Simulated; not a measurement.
# EuZnGe: which magnetic order is lowest

A self-consistent run ends on one state, which hangs on the start. Several orders of EuZnGe are therefore started and their energies compared.

Method: PBE with U = 6 eV on Eu f; plane-wave spin-polarised DFT, collinear, default PAW files, self-consistent single point.

**1. Set-up**

Symmetry: P6_3/mmc, No. 194, hexagonal system. The conventional cell has a = 4.280 Å, b = 4.280 Å, c = 8.662 Å, α = 90.00°, β = 90.00°, γ = 120.00°. Nearest to Eu lie 6 Zn at 3.29 Å and 6 Ge at 3.29 Å. Nearest to Zn lie 3 Ge at 2.47 Å and 6 Eu at 3.29 Å. Ge has 3 Zn at 2.47 Å and 6 Eu at 3.29 Å nearest. Farther neighbours are not listed.

As a file:

```cif
data_structure
_symmetry_space_group_name_H-M 'P 1'
_symmetry_Int_Tables_number 1
_cell_length_a 4.2801
_cell_length_b 4.2801
_cell_length_c 8.6623
_cell_angle_alpha 90.000
_cell_angle_beta 90.000
_cell_angle_gamma 120.000
_cell_volume 137.43
loop_
_atom_site_label
_atom_site_type_symbol
_atom_site_fract_x
_atom_site_fract_y
_atom_site_fract_z
_atom_site_occupancy
Eu1 Eu 0.00000 0.00000 0.50000 1
Eu2 Eu 0.00000 0.00000 0.00000 1
Zn3 Zn 0.66667 0.33333 0.75000 1
Zn4 Zn 0.33333 0.66667 0.25000 1
Ge5 Ge 0.66667 0.33333 0.25000 1
Ge6 Ge 0.33333 0.66667 0.75000 1
```

**2. Order 1, typed as ferro ++**

A self-consistent run from these starting moments shows which magnetic state they lead to.

All moments start parallel, the simplest order.

File input.yaml:

```yaml
crystal:
  lattice:
    - [4.2801082499, 0.0, 0.0]
    - [-2.140054125, 3.7066824754, 0.0]
    - [0.0, 0.0, 8.66232078]
  atoms:
    - { symbol: Eu, position: [0.0, 0.0, 0.5], spin: 7.0 }
    - { symbol: Eu, position: [0.0, 0.0, 0.0], spin: 7.0 }
    - { symbol: Zn, position: [0.66666667, 0.33333333, 0.75] }
    - { symbol: Zn, position: [0.33333333, 0.66666667, 0.25] }
    - { symbol: Ge, position: [0.66666667, 0.33333333, 0.25] }
    - { symbol: Ge, position: [0.33333333, 0.66666667, 0.75] }
magnetization:
  spin_polarized: true
kpoints:
  mp_grid: { grid: [10, 10, 6] }
hamiltonian:
  xc: pbe
  hubbard: { sites: [{ species: Eu, l: f, u_eff: 6.0 }] }
scf:
  occupations: { method: fermi_dirac, width: 0.1 }
  lower_state_search: "off"
checkpoint:
  write: ground.run
  compress: false
  write_wavefunctions: false
  write_every: 100000
```

Run with:

```console
> dft run input.yaml --threads 4 --pin off --max-ram 8192MiB --backend cpu --events-out ev --progress --plain --runs-dir out
```

Numbers of over 12 decimals in the logs are rounded to 6 here.

What it wrote:

```text
Eu: projections on atomic orbitals take those of the free atom [Kr 4d10] 4f7 5s2 5p6 5d0 6s2, of charge +0.00 (hamiltonian.pseudopotentials.projection_atoms); the dataset's partial waves leave at most 1.0e-3 of an orbital's norm unspanned inside its sphere
Zn: projections on atomic orbitals take those of the free atom [Ar] 3d10 4s2, of charge +0.00 (hamiltonian.pseudopotentials.projection_atoms); the dataset's partial waves leave at most 6.8e-7 of an orbital's norm unspanned inside its sphere
Ge: projections on atomic orbitals take those of the free atom [Ar] 3d10 4s2 4p2, of charge +0.00 (hamiltonian.pseudopotentials.projection_atoms); the dataset's partial waves leave at most 1.2e-6 of an orbital's norm unspanned inside its sphere
Engine: dft, aarch64-unknown-linux-gnu
Pseudopotentials: kind: paw
Pseudopotential: Eu, paw, valence charge 17, recommended cutoff 420 eV (normal), Eu.paw
Pseudopotential: Zn, paw, valence charge 12, recommended cutoff 420 eV (normal), Zn.paw
Pseudopotential: Ge, paw, valence charge 14, recommended cutoff 420 eV (normal), Ge.paw
Functional definition: PBE
  parameter kappa = 0.804
  parameter beta = 0.066725
  exchange = pbe_x(kappa = kappa, mu = beta*pi^2/3)
  correlation = pbe_c(beta = beta)
Crystal: 6 atoms, lattice volume = 137.428 Å³
Basis set: ecut = 420 eV, 2663 PW (Γ)
Bands: 60, of which v1, the nominal top of the filled ones, is band 43 counted from 1 (42 counted from 0)
Symmetry: 24 space group operations
Space group: P63/mmc (ITA 194), of the structure as read, at distance tolerance 5.2e-5 Å
Magnetic group: BNS 194.263 (UNI 1493), of the structure as read, at distance tolerance 5.2e-5 Å
k-points: 56 of 600
Non-local potential: Eu, projectors of the file, l = 0: 3, l = 1: 2, l = 2: 2, l = 3: 3
Non-local potential: Zn, projectors of the file, l = 0: 2, l = 1: 2, l = 2: 3, l = 3: 1
Non-local potential: Ge, projectors of the file, l = 0: 2, l = 1: 2, l = 2: 3, l = 3: 1
PAW form: soft (Blöchl's): semilocal exchange-correlation on the pseudo side does not see the compensation charge
PAW one-centre angular grid: Eu, 590 points (default); XC on 64 Gauss nodes
PAW one-centre angular grid: Zn, 590 points (default); XC on 64 Gauss nodes
PAW one-centre angular grid: Ge, 590 points (default); XC on 64 Gauss nodes
Initial density: superposition of atomic densities (chi_scale 0.1, normalization cell)
Starting moments: Σ|m| = 14 μB on 2 of 6 sites
Initial wavefunctions: pseudopotential atomic-orbital guess
Functional: x = pbe(κ = 0.804, μ = 0.219515), c = pbe(β = 0.066725)
SCF iter   1: F=—  HF=-32760.876524 eV  |F-HF|=—  |Δ(HF+E_count)|=         —  Δρ=2.47e-1 (↑2.47e-1 ↓1.88e-1)  dr2=8.26e0  dr2_m=5.88e1  M=14.514 μB ∫|m|=14.930 μB  β_m=1.00  ethr=3.10e-3  ⟨swp⟩=6.1  Hψ=25861  notcnv=0  defer=5
preconditioner: auto → Kerker (q_TF=auto, 2.523 Å⁻¹)  [metal: Δε(μ)=0.011 eV  Ē_g=15.119 eV  σ=0.100 eV  W_gap=0.03  n_scr=36 (ndim 8)  ℏωp=28.7 eV  f_vac=0.000  D(μ)=2.50/eV (n_scr^D=10)]
spin=Collinear: Kerker preconditioning applied to the charge; magnetization (m = ρ↑ − ρ↓) channel mixes plain (no charge-response kernel on spin).
SCF iter   2: F=—  HF=-32745.201043 eV  |F-HF|=—  |Δ(HF+E_count)|=    1.57e1  Δρ=4.52e-2 (↑4.52e-2 ↓2.24e-2)  dr2=2.13e0  dr2_m=1.19e0  M=14.160 μB ∫|m|=14.590 μB  β_m=1.00  ethr=3.10e-3  ⟨swp⟩=3.5  Hψ=17322  notcnv=0  defer=567
SCF iter   3: F=—  HF=-32753.162028 eV  |F-HF|=—  |Δ(HF+E_count)|=    7.96e0  Δρ=1.22e-2 (↑1.22e-2 ↓8.53e-3)  dr2=7.26e-1  dr2_m=2.01e-2  M=14.120 μB ∫|m|=14.464 μB  β_m=1.00  ethr=2.48e-3  ⟨swp⟩=3.5  Hψ=12827  notcnv=0  defer=607
SCF iter   4: F=—  HF=-32756.740930 eV  |F-HF|=—  |Δ(HF+E_count)|=    3.58e0  Δρ=1.42e-2 (↑1.42e-2 ↓3.11e-3)  dr2=1.79e-1  dr2_m=6.02e-2  M=14.118 μB ∫|m|=14.413 μB  β_m=0.30  ethr=8.44e-4  ⟨swp⟩=4.4  Hψ=16955  notcnv=0  defer=597
SCF iter   5: F=—  HF=-32761.052850 eV  |F-HF|=—  |Δ(HF+E_count)|=    4.31e0  Δρ=5.26e-3 (↑2.25e-3 ↓5.26e-3)  dr2=5.11e-2  dr2_m=9.99e-3  M=14.136 μB ∫|m|=14.435 μB  β_m=1.00  ethr=2.08e-4  ⟨swp⟩=2.7  Hψ=12037  notcnv=0  defer=595
SCF iter   6: F=—  HF=-32762.499556 eV  |F-HF|=—  |Δ(HF+E_count)|=    1.45e0  Δρ=2.85e-3 (↑2.52e-3 ↓2.85e-3)  dr2=3.51e-2  dr2_m=3.93e-4  M=14.141 μB ∫|m|=14.430 μB  β_m=1.00  ethr=5.94e-5  ⟨swp⟩=2.5  Hψ=14197  notcnv=0  defer=595
SCF iter   7: F=—  HF=-32763.321926 eV  |F-HF|=—  |Δ(HF+E_count)|=   8.22e-1  Δρ=1.28e-3 (↑1.22e-3 ↓1.28e-3)  dr2=8.65e-4  dr2_m=1.58e-3  M=14.136 μB ∫|m|=14.418 μB  β_m=1.00  ethr=4.08e-5  ⟨swp⟩=2.6  Hψ=13512  notcnv=0  defer=595
SCF iter   8: F=—  HF=-32763.608150 eV  |F-HF|=—  |Δ(HF+E_count)|=   2.86e-1  Δρ=7.17e-4 (↑5.92e-4 ↓7.17e-4)  dr2=7.34e-4  dr2_m=2.19e-4  M=14.140 μB ∫|m|=14.426 μB  β_m=0.30  ethr=1.01e-6  ⟨swp⟩=2.8  Hψ=13855  notcnv=0  defer=591
Mixer restart at iter 8: flushing history
spin-set hold released at iteration 8 (site moments contracting): the magnetisation degrees of freedom join the quasi-Newton model from the next iteration; the mixer history was flushed
SCF iter   9: F=—  HF=-32763.731911 eV  |F-HF|=—  |Δ(HF+E_count)|=   1.24e-1  Δρ=8.50e-4 (↑5.58e-4 ↓8.50e-4)  dr2=5.26e-4  dr2_m=4.22e-4  M=14.140 μB ∫|m|=14.426 μB  β_m=0.64  ethr=8.53e-7  ⟨swp⟩=2.3  Hψ=11656  notcnv=0  defer=591
SCF iter  10: F=—  HF=-32763.855671 eV  |F-HF|=—  |Δ(HF+E_count)|=   1.24e-1  Δρ=5.62e-4 (↑5.62e-4 ↓4.59e-4)  dr2=8.19e-5  dr2_m=3.09e-4  M=14.140 μB ∫|m|=14.425 μB  β_m=0.82  ethr=6.11e-7  ⟨swp⟩=3.4  Hψ=16501  notcnv=0  defer=591
SCF iter  11: F=—  HF=-32763.855874 eV  |F-HF|=—  |Δ(HF+E_count)|=   2.03e-4  Δρ=1.18e-4 (↑6.97e-5 ↓1.18e-4)  dr2=4.26e-5  dr2_m=3.80e-6  M=14.141 μB ∫|m|=14.426 μB  β_m=0.85  ethr=9.53e-8  ⟨swp⟩=2.3  Hψ=11468  notcnv=0  defer=589
SCF iter  12: F=—  HF=-32763.855893 eV  |F-HF|=—  |Δ(HF+E_count)|=   1.86e-5  Δρ=2.05e-4 (↑2.05e-4 ↓2.80e-5)  dr2=4.39e-5  dr2_m=1.42e-5  M=14.141 μB ∫|m|=14.426 μB  β_m=0.67  ethr=4.95e-8  ⟨swp⟩=2.0  Hψ=11081  notcnv=0  defer=589
SCF iter  13: F=—  HF=-32763.855873 eV  |F-HF|=—  |Δ(HF+E_count)|=   1.97e-5  Δρ=5.14e-5 (↑5.14e-5 ↓1.76e-5)  dr2=5.41e-6  dr2_m=7.63e-7  M=14.141 μB ∫|m|=14.426 μB  β_m=0.84  ethr=4.95e-8  ⟨swp⟩=2.0  Hψ=8305  notcnv=0  defer=589
SCF iter  14: F=—  HF=-32763.855872 eV  |F-HF|=—  |Δ(HF+E_count)|=   8.88e-7  Δρ=9.08e-6 (↑9.08e-6 ↓7.02e-6)  dr2=5.02e-7  dr2_m=1.70e-8  M=14.141 μB ∫|m|=14.427 μB  β_m=0.80  ethr=6.29e-9  ⟨swp⟩=2.1  Hψ=9359  notcnv=0  defer=589
SCF iter  15: F=—  HF=-32763.855872 eV  |F-HF|=—  |Δ(HF+E_count)|=   1.14e-7  Δρ=7.56e-6 (↑7.56e-6 ↓7.44e-6)  dr2=1.70e-7  dr2_m=3.12e-10  M=14.141 μB ∫|m|=14.427 μB  β_m=0.69  ethr=5.84e-10  ⟨swp⟩=2.0  Hψ=10819  notcnv=0  defer=587
SCF iter  16: F=-32763.855872 eV  HF=-32763.855872 eV  |F-HF|=1.09e-8  |Δ(HF+E_count)|=   1.30e-8  Δρ=1.45e-6 (↑1.45e-6 ↓1.45e-6)  dr2=1.83e-8  dr2_m=3.19e-10  M=14.141 μB ∫|m|=14.427 μB  ethr=1.16e-10  ⟨swp⟩=13.9  Hψ=28021  notcnv=0
SCF 1 converged in 16 iterations: F = -32763.855872 eV  dr2 = 1.83e-8
  greatest PAW one-centre occupation: 1.000 electrons in one spin orbital (limit 2), on the Eu atom at site 1 (counted from 0), in its partial waves of l = 0
SCF converged after 16 iterations
Magnetization: 14.1413 μB (50.0707 up, 35.9293 down)
Absolute magnetization: 14.4289 μB (∫|ρ↑−ρ↓|, with the PAW one-centre terms)
Spin contamination: 0.0560 ħ² per cell (⟨S²⟩ above its minimum at these occupations)
Per-site moments (μB) at R_I (Å): [(6.923616, 1.355374), (6.923616, 1.355374), (0.000163417, 1.019338), (0.000163417, 1.019338), (-0.040394, 1.019338), (-0.040394, 1.019338)]
Free energy (F): -32763.855872 eV
Harris-Foulkes:  -32763.855872 eV  (|F-HF|=1.09e-8)
Internal energy: -32763.806971 eV  (E = F + TS)
E sigma→0 (E₀):  -32763.831421 eV
Entropy (-TS):   -0.048901 eV (-8.150 meV/atom)
Fermi energy:    10.617831 eV
--- Per-component energies (eV) ---
  E_band       = -162.433752
  E_kinetic    = 1190.797274
  E_local      = -11767.514208  (includes V_loc(G=0)·N_el)
  E_nonlocal   = 3011.585428
  E_hartree    = 4971.851926
  E_xc         = -782.970347
  E_vxc        = -642.810703  (∫ρ·V_xc dr)
  E_hubbard    = 0.287272  (on-site DFT+U / exact-exchange correction)
  E_vhub       = -41.260300  (the Hubbard potential's part of the band-sum identity)
  E_paw        = -20468.033671  (= ΣΔE_a)
  E_vpaw       = -1856.937019  (= ΣTr[D̂ρ^β])
  E_aug_tail   = 0.000017  (compensation charges beyond the density's cutoff)
  E_ewald      = -8919.810663
  E_smearing   = -0.048901  (= −TS)
  E_closure    = -0.000000  (closes the sum)
  Σ components = -32763.855872   (vs F -32763.855872, Δ=0.00e0)
Occupation matrices written to <dir>
```

It took 48 s on 4 threads of Arm Neoverse N1, shared host; peak memory 1.1 GiB; 2.9 min of CPU time.

In the SCF lines HF is the Harris–Foulkes energy and dr2 the Hartree energy of the density residual, in eV; the loop may stop once dr2 is under the threshold and the program's other checks hold. Hψ counts applications of the Hamiltonian.

Site moment by atom:

```
atom  site moment (μB)
 Eu1              6.92
 Eu2              6.92
 Zn3              0.00
 Zn4              0.00
 Ge5             -0.04
 Ge6             -0.04
```

The run ends ferromagnetic, with moments up to 6.92 μB.

**3. Start 2: antiferro +−**

Now an order with opposed moments, at the same cutoff and smearing.

input.yaml: that of step 2 with these lines changed.

```diff
@@ -7,3 +7,3 @@
     - { symbol: Eu, position: [0.0, 0.0, 0.5], spin: 7.0 }
-    - { symbol: Eu, position: [0.0, 0.0, 0.0], spin: 7.0 }
+    - { symbol: Eu, position: [0.0, 0.0, 0.0], spin: -7.0 }
     - { symbol: Zn, position: [0.66666667, 0.33333333, 0.75] }
```

What it wrote:

```text
[...]
Crystal: 6 atoms, lattice volume = 137.428 Å³
Basis set: ecut = 420 eV, 2663 PW (Γ)
Bands: 60, of which v1, the nominal top of the filled ones, is band 43 counted from 1 (42 counted from 0)
Symmetry: 12 space group operations
[...]
k-points: 72 of 600
[...]
Starting moments: Σ|m| = 14 μB on 2 of 6 sites
Starting magnetic order: altermagnet, g-wave, bulk spin-momentum locking; spin-degenerate planes through Γ normal to [0 0 1], [1 -1 0], [1 2 0], [2 1 0] of the run's lattice
[...]
SCF iter   1: F=—  HF=-32761.010620 eV  |F-HF|=—  |Δ(HF+E_count)|=         —  Δρ=2.20e-1 (↑2.20e-1 ↓2.20e-1)  dr2=8.34e0  dr2_m=5.88e1  M=0.000 μB ∫|m|=15.110 μB  β_m=1.00  ethr=3.10e-3  ⟨swp⟩=5.8  Hψ=34127  notcnv=0  defer=108
[...]
SCF iter  16: F=-32763.848787 eV  HF=-32763.848787 eV  |F-HF|=2.89e-8  |Δ(HF+E_count)|=   5.75e-9  Δρ=2.65e-6 (↑2.65e-6 ↓2.65e-6)  dr2=7.62e-8  dr2_m=1.26e-9  M=0.000 μB ∫|m|=14.387 μB  ethr=1.16e-10  ⟨swp⟩=16.1  Hψ=48347  notcnv=0
SCF 1 converged in 16 iterations: F = -32763.848787 eV  dr2 = 7.62e-8
[...]
SCF converged after 16 iterations
Magnetization: 0.0000 μB (43.0000 up, 43.0000 down)
Absolute magnetization: 14.3915 μB (∫|ρ↑−ρ↓|, with the PAW one-centre terms)
[...]
Per-site moments (μB) at R_I (Å): [(6.931727, 1.355374), (-6.931727, 1.355374), (1.1217116202594965e-9, 1.019338), (1.1217116747198686e-9, 1.019338), (-5.963770765146938e-9, 1.019338), (-5.963770546355686e-9, 1.019338)]
Free energy (F): -32763.848787 eV
[...]
Internal energy: -32763.801403 eV  (E = F + TS)
E sigma→0 (E₀):  -32763.825095 eV
Entropy (-TS):   -0.047384 eV (-7.897 meV/atom)
Fermi energy:    10.682303 eV
[...]
Occupation matrices written to <dir>
```

Elapsed: 59 s, on 4 threads; peak memory 1.3 GiB.

Site moment by atom:

```
atom  site moment (μB)
 Eu1              6.93
 Eu2             -6.93
 Zn3              0.00
 Zn4              0.00
 Ge5              0.00
 Ge6              0.00
```

The run ends antiferromagnetic, with moments up to 6.93 μB, 1.18 meV an atom above the first run in free energy.

**4. Run 3 (antiferro q=(0,1/2,0) +−+−)**

Wavevectors q are in fractions of the reciprocal vectors of the first cell as typed.

This order needs a doubled cell of 12 atoms.

input.yaml, the sections that differ from step 3:

```yaml
crystal:
  lattice:
    - [4.2801082499, 0.0, 0.0]
    - [-4.28010825, 7.4133649508, 0.0]
    - [0.0, 0.0, 8.66232078]
  atoms:
    - { symbol: Eu, position: [0.0, 0.0, 0.5], spin: 7.0 }
    - { symbol: Eu, position: [0.0, 0.5, 0.5], spin: -7.0 }
    - { symbol: Eu, position: [0.0, 0.0, 0.0], spin: 7.0 }
    - { symbol: Eu, position: [0.0, 0.5, 0.0], spin: -7.0 }
    - { symbol: Zn, position: [0.66666667, 0.166666665, 0.75] }
    - { symbol: Zn, position: [0.66666667, 0.666666665, 0.75] }
    - { symbol: Zn, position: [0.33333333, 0.333333335, 0.25] }
    - { symbol: Zn, position: [0.33333333, 0.833333335, 0.25] }
    - { symbol: Ge, position: [0.66666667, 0.166666665, 0.25] }
    - { symbol: Ge, position: [0.66666667, 0.666666665, 0.25] }
    - { symbol: Ge, position: [0.33333333, 0.333333335, 0.75] }
    - { symbol: Ge, position: [0.33333333, 0.833333335, 0.75] }
kpoints:
  mp_grid: { grid: [10, 5, 6] }
# magnetization, hamiltonian, scf, checkpoint: as in step 3
```

What it wrote:

```text
[...]
Crystal: 12 atoms, lattice volume = 274.855 Å³
Basis set: ecut = 420 eV, 5363 PW (Γ)
Bands: 120, of which v1, the nominal top of the filled ones, is band 86 counted from 1 (85 counted from 0)
Symmetry: 8 space group operations
[...]
k-points: 72 of 300
[...]
Starting moments: Σ|m| = 28 μB on 4 of 12 sites
[...]
Free energy (F): -65527.698415 eV
[...]
Internal energy: -65527.603188 eV  (E = F + TS)
E sigma→0 (E₀):  -65527.650802 eV
Entropy (-TS):   -0.095227 eV (-7.936 meV/atom)
Fermi energy:    10.684082 eV
[...]
Occupation matrices written to <dir>
[key lines of the parts left out:]
SCF converged after 17 iterations
Magnetization: 0.0000 μB (86.0000 up, 86.0000 down)
```

Wall time 2.1 min (4 threads); peak memory 3.7 GiB.

Site moment by atom:

```
atom  site moment (μB)
 Eu1              6.93
 Eu2             -6.93
 Eu3              6.93
 Eu4             -6.93
 Zn5              0.01
 Zn6             -0.01
 Zn7             -0.01
 Zn8              0.01
 Ge9             -0.01
Ge10              0.01
Ge11              0.01
Ge12             -0.01
```

The run ends antiferromagnetic, with moments up to 6.93 μB, 1.11 meV an atom above the first run in free energy.

**5. Order 4, typed as antiferro q=(0,0,1/2) +−+−**

A self-consistent run from these starting moments shows which magnetic state they lead to.

The cell is doubled to 12 atoms to hold this order.

This run holds the same structure in another cell (b 8.560 → 4.280 Å, c 8.662 → 17.325 Å).

input.yaml, the sections that differ from step 4:

```yaml
crystal:
  lattice:
    - [4.2801082499, 0.0, 0.0]
    - [-2.140054125, 3.7066824754, 0.0]
    - [0.0, 0.0, 17.32464156]
  atoms:
    - { symbol: Eu, position: [0.0, 0.0, 0.25], spin: 7.0 }
    - { symbol: Eu, position: [0.0, 0.0, 0.75], spin: -7.0 }
    - { symbol: Eu, position: [0.0, 0.0, 0.0], spin: 7.0 }
    - { symbol: Eu, position: [0.0, 0.0, 0.5], spin: -7.0 }
    - { symbol: Zn, position: [0.66666667, 0.33333333, 0.375] }
    - { symbol: Zn, position: [0.66666667, 0.33333333, 0.875] }
    - { symbol: Zn, position: [0.33333333, 0.66666667, 0.125] }
    - { symbol: Zn, position: [0.33333333, 0.66666667, 0.625] }
    - { symbol: Ge, position: [0.66666667, 0.33333333, 0.125] }
    - { symbol: Ge, position: [0.66666667, 0.33333333, 0.625] }
    - { symbol: Ge, position: [0.33333333, 0.66666667, 0.375] }
    - { symbol: Ge, position: [0.33333333, 0.66666667, 0.875] }
kpoints:
  mp_grid: { grid: [10, 10, 3] }
# magnetization, hamiltonian, scf, checkpoint: as in step 4
```

What it wrote:

```text
[...]
Crystal: 12 atoms, lattice volume = 274.855 Å³
Basis set: ecut = 420 eV, 5367 PW (Γ)
Bands: 120, of which v1, the nominal top of the filled ones, is band 86 counted from 1 (85 counted from 0)
Symmetry: 12 space group operations
[...]
k-points: 28 of 300 (time reversal used)
[...]
Starting moments: Σ|m| = 28 μB on 4 of 12 sites
[...]
Free energy (F): -65527.706800 eV
[...]
Internal energy: -65527.612417 eV  (E = F + TS)
E sigma→0 (E₀):  -65527.659609 eV
Entropy (-TS):   -0.094383 eV (-7.865 meV/atom)
Fermi energy:    10.654904 eV
[...]
Occupation matrices written to <dir>
[key lines of the parts left out:]
SCF converged after 17 iterations
Magnetization: 0.0000 μB (86.0000 up, 86.0000 down)
```

The job ended after 99 s (4 threads; peak memory 1.9 GiB).

The run ends antiferromagnetic, with moments up to 6.93 μB, 0.412 meV an atom above the first run in free energy.

**6. Order 5, typed as antiferro q=(0,1/2,0) +−−+**

The cell is doubled to 12 atoms to hold this order.

input.yaml, the sections that differ from step 5:

```yaml
crystal:
  lattice:
    - [4.2801082499, 0.0, 0.0]
    - [-4.28010825, 7.4133649508, 0.0]
    - [0.0, 0.0, 8.66232078]
  atoms:
    - { symbol: Eu, position: [0.0, 0.0, 0.5], spin: 7.0 }
    - { symbol: Eu, position: [0.0, 0.5, 0.5], spin: -7.0 }
    - { symbol: Eu, position: [0.0, 0.0, 0.0], spin: -7.0 }
    - { symbol: Eu, position: [0.0, 0.5, 0.0], spin: 7.0 }
    - { symbol: Zn, position: [0.66666667, 0.166666665, 0.75] }
    - { symbol: Zn, position: [0.66666667, 0.666666665, 0.75] }
    - { symbol: Zn, position: [0.33333333, 0.333333335, 0.25] }
    - { symbol: Zn, position: [0.33333333, 0.833333335, 0.25] }
    - { symbol: Ge, position: [0.66666667, 0.166666665, 0.25] }
    - { symbol: Ge, position: [0.66666667, 0.666666665, 0.25] }
    - { symbol: Ge, position: [0.33333333, 0.333333335, 0.75] }
    - { symbol: Ge, position: [0.33333333, 0.833333335, 0.75] }
kpoints:
  mp_grid: { grid: [10, 5, 6] }
# magnetization, hamiltonian, scf, checkpoint: as in step 5
```

What it wrote:

```text
[...]
Crystal: 12 atoms, lattice volume = 274.855 Å³
Basis set: ecut = 420 eV, 5363 PW (Γ)
Bands: 120, of which v1, the nominal top of the filled ones, is band 86 counted from 1 (85 counted from 0)
Symmetry: 8 space group operations
[...]
k-points: 72 of 300
[...]
Starting moments: Σ|m| = 28 μB on 4 of 12 sites
[...]
Free energy (F): -65527.690378 eV
[...]
Internal energy: -65527.593919 eV  (E = F + TS)
E sigma→0 (E₀):  -65527.642149 eV
Entropy (-TS):   -0.096460 eV (-8.038 meV/atom)
Fermi energy:    10.684604 eV
[...]
Occupation matrices written to <dir>
[key lines of the parts left out:]
SCF converged after 17 iterations
Magnetization: 0.0000 μB (86.0000 up, 86.0000 down)
```

Wall time 2.2 min (4 threads); peak memory 3.7 GiB.

The run ends antiferromagnetic, with moments up to 6.92 μB, 1.78 meV an atom above the first run in free energy.

[end of part 1 of 2]

[Logs and program files are shortened in this print: banners, set-up blocks, solver, clock and traceback lines can be left out without a mark of their own.]

[Logs are printed without paths, hosts, clocks, repeated set-up lines and the standing remarks that a program may print on its own settings, such as how far it seeks lower states.]

[Hosts, paths, dates, database ids (printed as entryN), source tags and the programs' standing remarks are cut or masked in the printed files.]

[Where a cell is said to come from a database of computed structures, the database is the Materials Project.]
